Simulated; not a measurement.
# The hydrogen on a lattice site H_O in AlPO4 (P3_121) at charge 0, part 2 of 2

Wanted: the geometry of H_O at charge 0 in AlPO4 (P3_121), and the states that it brings. We take a cell of 72 host atoms with 1 O taken out and 1 H put in.

Plane-wave PAW DFT, PBEsol; relaxation and single points of a defect supercell.

So far: Starting point; Relaxing the atoms, PBEsol.

## Step 3: Levels and charges at this geometry

Level of this step: plane-wave PAW DFT, PBEsol; single point of a neutral defect supercell on the structure relaxed with PBEsol.

Defect states can disperse in a cell of this size, so the energy is taken again at a 2×2×2 shifted mesh, on the relaxed structure. This run also reports how far each state near the gap is spread, and the spin density at the nuclei.

The sampling is now a 2×2×2 shifted mesh.

File q0_M1.point/input.yaml:

```yaml
crystal:
  checkpoint: "../q0_M1.relax.run"
  host: checkpoint
basis:
  ecutwfc: 420
  xc_grid: 2
hamiltonian:
  xc: pbesol
kpoints:
  mp_grid: { grid: [2, 2, 2], shift: [0.5, 0.5, 0.5] }
magnetization:
  spin_polarized: true
  initial_magnetization: 1
  spin_locking: { lock_magnetization: hard }
scf:
  occupations: { method: fermi_dirac, width: 0.01 }
  max_iter: 80
output:
  forces: true
  eigenvalues: true
  charged_corrections:
    epsilon: [2.41, 2.41, 2.45]
    static_epsilon: 4.71
    defect_position: [0.29277, 0.421418, 0.449534]
  eigenstates: { localisation: true }
  populations: true
  efg: {}
checkpoint:
  read: "../q0_M1.relax.run"
  write: "../q0_M1.point.run"
  compress: false
  write_wavefunctions: false
  write_every: 100000
```

The run is started by

```
dft run input.yaml --threads 4 --pin off --max-ram 7536MiB --backend cpu --events-out ev --progress --plain --runs-dir out
```

Numbers of over 12 decimals in the logs are rounded to 6 here.

The log of the run:

```text
[...]
crystal.checkpoint: the structure is that of <dir>, a `relax` run, at its step 13: its result, under pbesol at a charge of 0 e; 72 atoms read, 0 with a starting moment; crystal.structure_sha256 for this input is
[...]
Crystal: 72 atoms, lattice volume = 946.487 Å³
Basis set: ecut = 420 eV, 18493 PW (Γ), exchange–correlation on 144×144×150 points (8 copies of the dense FFT grid, shifted against one another)
Bands: 262, of which v1, the nominal top of the filled ones, is band 190 counted from 1 (189 counted from 0)
Symmetry: 1 space group operations
[...]
k-points: 4 of 8 (time reversal used)
[...]
Starting moments: Σ|m| = 1 μB on 72 of 72 sites; this step starts from the density that it was given
[...]
SCF iter   5: F=-41616.757981 eV  HF=-41616.757981 eV  |F-HF|=1.55e-8  |Δ(HF+E_count)|=   8.63e-8  Δρ=1.16e-6 (↑1.16e-6 ↓1.12e-6)  dr2=3.87e-8  dr2_m=7.68e-11  M=1.000 μB ∫|m|=1.041 μB  ethr=2.64e-11  ⟨swp⟩=8.5  Hψ=7886  notcnv=0
SCF 1 converged in 5 iterations: F = -41616.757981 eV  dr2 = 3.87e-8
[...]
SCF converged after 5 iterations
Magnetization: 1.0000 μB (190.0000 up, 189.0000 down)
Absolute magnetization: 1.0457 μB (∫|ρ↑−ρ↓|, with the PAW one-centre terms)
[...]
Per-site moments (μB) at R_I (Å): [(0.00142052, 0.720288), (0.000133437, 0.717746), (1.4433251405759017e-6, 0.720017), [... 69 left out ...]
Free energy (F): -41616.757981 eV
[...]
Internal energy: -41616.757981 eV  (E = F + TS)
E sigma→0 (E₀):  -41616.757981 eV
Fermi energy:    6.083784 (↑ 6.810077, ↓ 4.257266) eV
[...]
--- Forces (eV/Å), atoms counted from 1 ---
  atom   1  Al    -0.00506311     0.00555656     0.00219377
  atom   2  Al    -0.00029015     0.00092056    -0.00047264
  [... 3 atoms left out ...]
  atom   6  P      0.00413435    -0.00085518     0.00532159
  [... 1 atom left out ...]
  atom   8  H      0.00037075     0.00794642     0.00230488
  [... 1 atom left out ...]
  atom  10  O      0.00877115    -0.00441488    -0.00060548
  [... 2 atoms left out ...]
  atom  13  O     -0.00055922    -0.00331428    -0.00687410
  [... 2 atoms left out ...]
  atom  16  O     -0.00771113     0.00462782     0.00420748
  [... 1 atom left out ...]
  atom  18  O     -0.00108487    -0.00755340     0.00537701
  atom  19  Al    -0.00569565    -0.00145059    -0.01208331
  [... 9 atoms left out ...]
  atom  29  O      0.00497007     0.00363986     0.01324399
  [... 1 atom left out ...]
  atom  31  O      0.00864005    -0.00800169    -0.00166029
  atom  32  O      0.00654960     0.00393374    -0.00306902
  [... 40 atoms left out ...]
  max |Σ_I F_I| component: 1.32e-4 eV/Å
--- PAW observables at the nuclei: V_zz in 10²¹ V/m², potentials from the cell's mean, atoms counted from 1 ---
  [... 10 lines on atoms farther from the defect left out ...]
  atom   6  P  V_zz =    -5.784459   η = 0.0503   by run symmetry: allowed
            electrostatic potential = -1488.115610 V   contact ρ = 15957.244829 e/Å³   contact ρ_s (e/Å³): all electrons +9.474748, valence +9.215187
  [... 2 lines on atoms farther from the defect left out ...]
  atom   8  H  V_zz =    +0.549993   η = 0.1857   by run symmetry: allowed
[...]
atom  10  O  V_zz =    +9.671537   η = 0.1513   by run symmetry: allowed
[...]
atom  13  O  V_zz =    +9.800911   η = 0.1695   by run symmetry: allowed
[...]
atom  16  O  V_zz =   +10.337128   η = 0.1813   by run symmetry: allowed
[...]
atom  18  O  V_zz =    +9.246785   η = 0.4045   by run symmetry: allowed
[...]
atom  19  Al V_zz =    +0.910876   η = 0.6970   by run symmetry: allowed
[...]
atom  29  O  V_zz =    +9.976760   η = 0.1553   by run symmetry: allowed
[...]
atom  31  O  V_zz =   +10.103136   η = 0.2158   by run symmetry: allowed
[...]
atom  32  O  V_zz =   +10.394450   η = 0.2070   by run symmetry: allowed
[...]
--- Band table (eV; the first three rows and the last of 8) ---
[...]
[... further k-points left out ...]
--- Löwdin populations: 72 sites ---
  site symbol       q [e]    m [muB]
     0     Al      1.6234     0.0126
     1     Al      1.6211     0.0063
  [... 3 atoms left out ...]
     5      P      3.2494     0.3871
  [... 1 atom left out ...]
     7      H      1.1511     0.0413
  [... 1 atom left out ...]
     9      O      6.7694     0.0455
  [... 2 atoms left out ...]
    12      O      6.7766     0.0156
  [... 2 atoms left out ...]
    15      O      6.7842     0.0127
  [... 1 atom left out ...]
    17      O      6.7643     0.0596
    18     Al      1.8397     0.2980
  [... 9 atoms left out ...]
    28      O      6.7829     0.0171
  [... 1 atom left out ...]
    30      O      6.7823     0.0219
    31      O      6.7923     0.0000
  [... 40 atoms left out ...]
  spilling = 0.014608 (of n_electrons = 379.000000)
```

Elapsed: 1.8 min, on 4 threads of Intel Xeon Platinum 8223CL at 3.00GHz (Skylake/Cascade Lake), shared host; peak memory 4.9 GiB.

Under PBEsol at a 2×2×2 shifted mesh the largest force component on this structure is 0.01 eV/Å.

From eigenstates.tsv, first k-point; energies on the run's zero. The participation number counts the atoms that a state is spread over, of 72; bands count from 0.

```tsv
spin	band	energy (eV)	occupation	participation	largest share on	share
down	183	1.803	1.00	36.9	O36	0.06
down	184	1.813	1.00	37.2	O53	0.05
down	185	1.855	1.00	30.6	O69	0.07
down	186	1.873	1.00	35.2	O49	0.05
down	187	1.905	1.00	33.4	O53	0.07
down	188	1.918	1.00	41.1	O14	0.04
down	189	6.598	0.00	6.0	H8	0.26
down	190	8.402	0.00	67.1	H8	0.02
down	191	8.936	0.00	42.0	H8	0.08
down	192	9.169	0.00	62.3	O15	0.03
down	193	9.307	0.00	51.8	O69	0.04
up	184	1.809	1.00	34.8	O53	0.05
up	185	1.851	1.00	33.6	O33	0.06
up	186	1.861	1.00	32.9	O51	0.06
up	187	1.898	1.00	31.7	O68	0.08
up	188	1.909	1.00	35.3	O35	0.07
up	189	5.576	1.00	5.9	H8	0.27
up	190	8.367	0.00	64.8	H8	0.04
up	191	8.818	0.00	25.1	H8	0.14
up	192	9.114	0.00	54.0	H8	0.06
up	193	9.262	0.00	47.8	H8	0.05
up	194	9.406	0.00	38.6	H8	0.09
```

Under PBEsol at the first k-point of a 2×2×2 shifted mesh, the highest filled state is spin up, spread over 6 of 72 atoms, and the lowest empty one, 1.02 eV above it, is spin down, spread over 6 of 72 atoms.

Valence electrons by atom (Löwdin), nearest atoms first, with the excess over far atoms of the same element, which can also hold differences between inequivalent host sites (the log counts sites from 0):

```tsv
atom	distance from the centre (Å)	electrons	excess
H8	0.17	1.151	-
P6	1.62	3.249	0.476
Al19	1.92	1.840	0.231
O13	2.47	6.777	-0.011
O10	2.61	6.769	-0.018
O18	2.70	6.764	-0.023
O16	2.92	6.784	-0.004
O31	2.97	6.782	-0.005
```

The largest moments in the atoms' spheres: P6 0.09, H8 0.08, O18 0.05, O10 0.04, Al19 0.04, O31 0.02 μB.

Isotropic hyperfine couplings from the contact spin densities (Fermi contact term with core polarisation, no dipolar part), the largest:

```tsv
atom	isotope	distance from the centre (Å)	contact spin density (e/Å³)	A (MHz)
P6	31P	1.62	9.47	2542.8
Al19	27Al	1.92	3.88	670.8
O10	17O	2.61	0.822	-73.9
H8	1H	0.17	0.0960	63.6
O18	17O	2.70	0.456	-41.0
O29	17O	3.06	0.432	-38.8
O13	17O	2.47	0.396	-35.6
O31	17O	2.97	0.354	-31.8
Al38	27Al	4.27	0.181	31.3
O16	17O	2.92	0.345	-31.0
```

## Step 4: Outcome

```
charge                                                                 : 0
total moment                                                           : 1.00 μB, locked in the input
energy gained in the first finished relaxation of this state as set up : 3.30 eV, from the randomly displaced start
largest displacement from the ideal sites                              : 0.19 Å
neighbours of H8                                                       : P 1.74, Al 1.76, O 2.50, O 2.76, O 2.77, O 2.80, O 2.86 Å
move of H8 off its site                                                : 0.16 Å
highest filled state at the first k-point                              : spin up, spread over 6 of 72 atoms
lowest empty state at the first k-point                                : 1.02 eV above it, spin down, spread over 6 of 72 atoms
largest contact hyperfine coupling                                     : 2543 MHz (31P, P6)
```

In words: At charge 0 the cell relaxes by 3.30 eV from its start (a figure that depends in part on that start) in its first finished relaxation; after the last one (PBEsol) atoms stand up to 0.19 Å from the ideal sites; at the first k-point the highest filled state is spread over 6 of 72 atoms and the lowest empty one lies 1.02 eV above it. The energy fell by 3.305 eV from the randomly displaced start; against the sites as typed, O29 ends farthest off, by 0.19 Å, once the mean shift is taken out. Keep in mind: PBEsol makes the gap too small and tends to spread out bound carriers.

[Logs are printed without paths, hosts, clocks, repeated set-up lines and the standing remarks that a program may print on its own settings, such as how far it seeks lower states.]

[Hosts, paths, dates, database ids (printed as entryN), source tags and the programs' standing remarks are cut or masked in the printed files.]

[A defect's name tells the site on which it was built; relaxed atoms can leave that site.]

[For some hosts the program warned that the k-mesh of the response run may be too coarse for force constants and the static dielectric constant; such warnings are not shown here.]
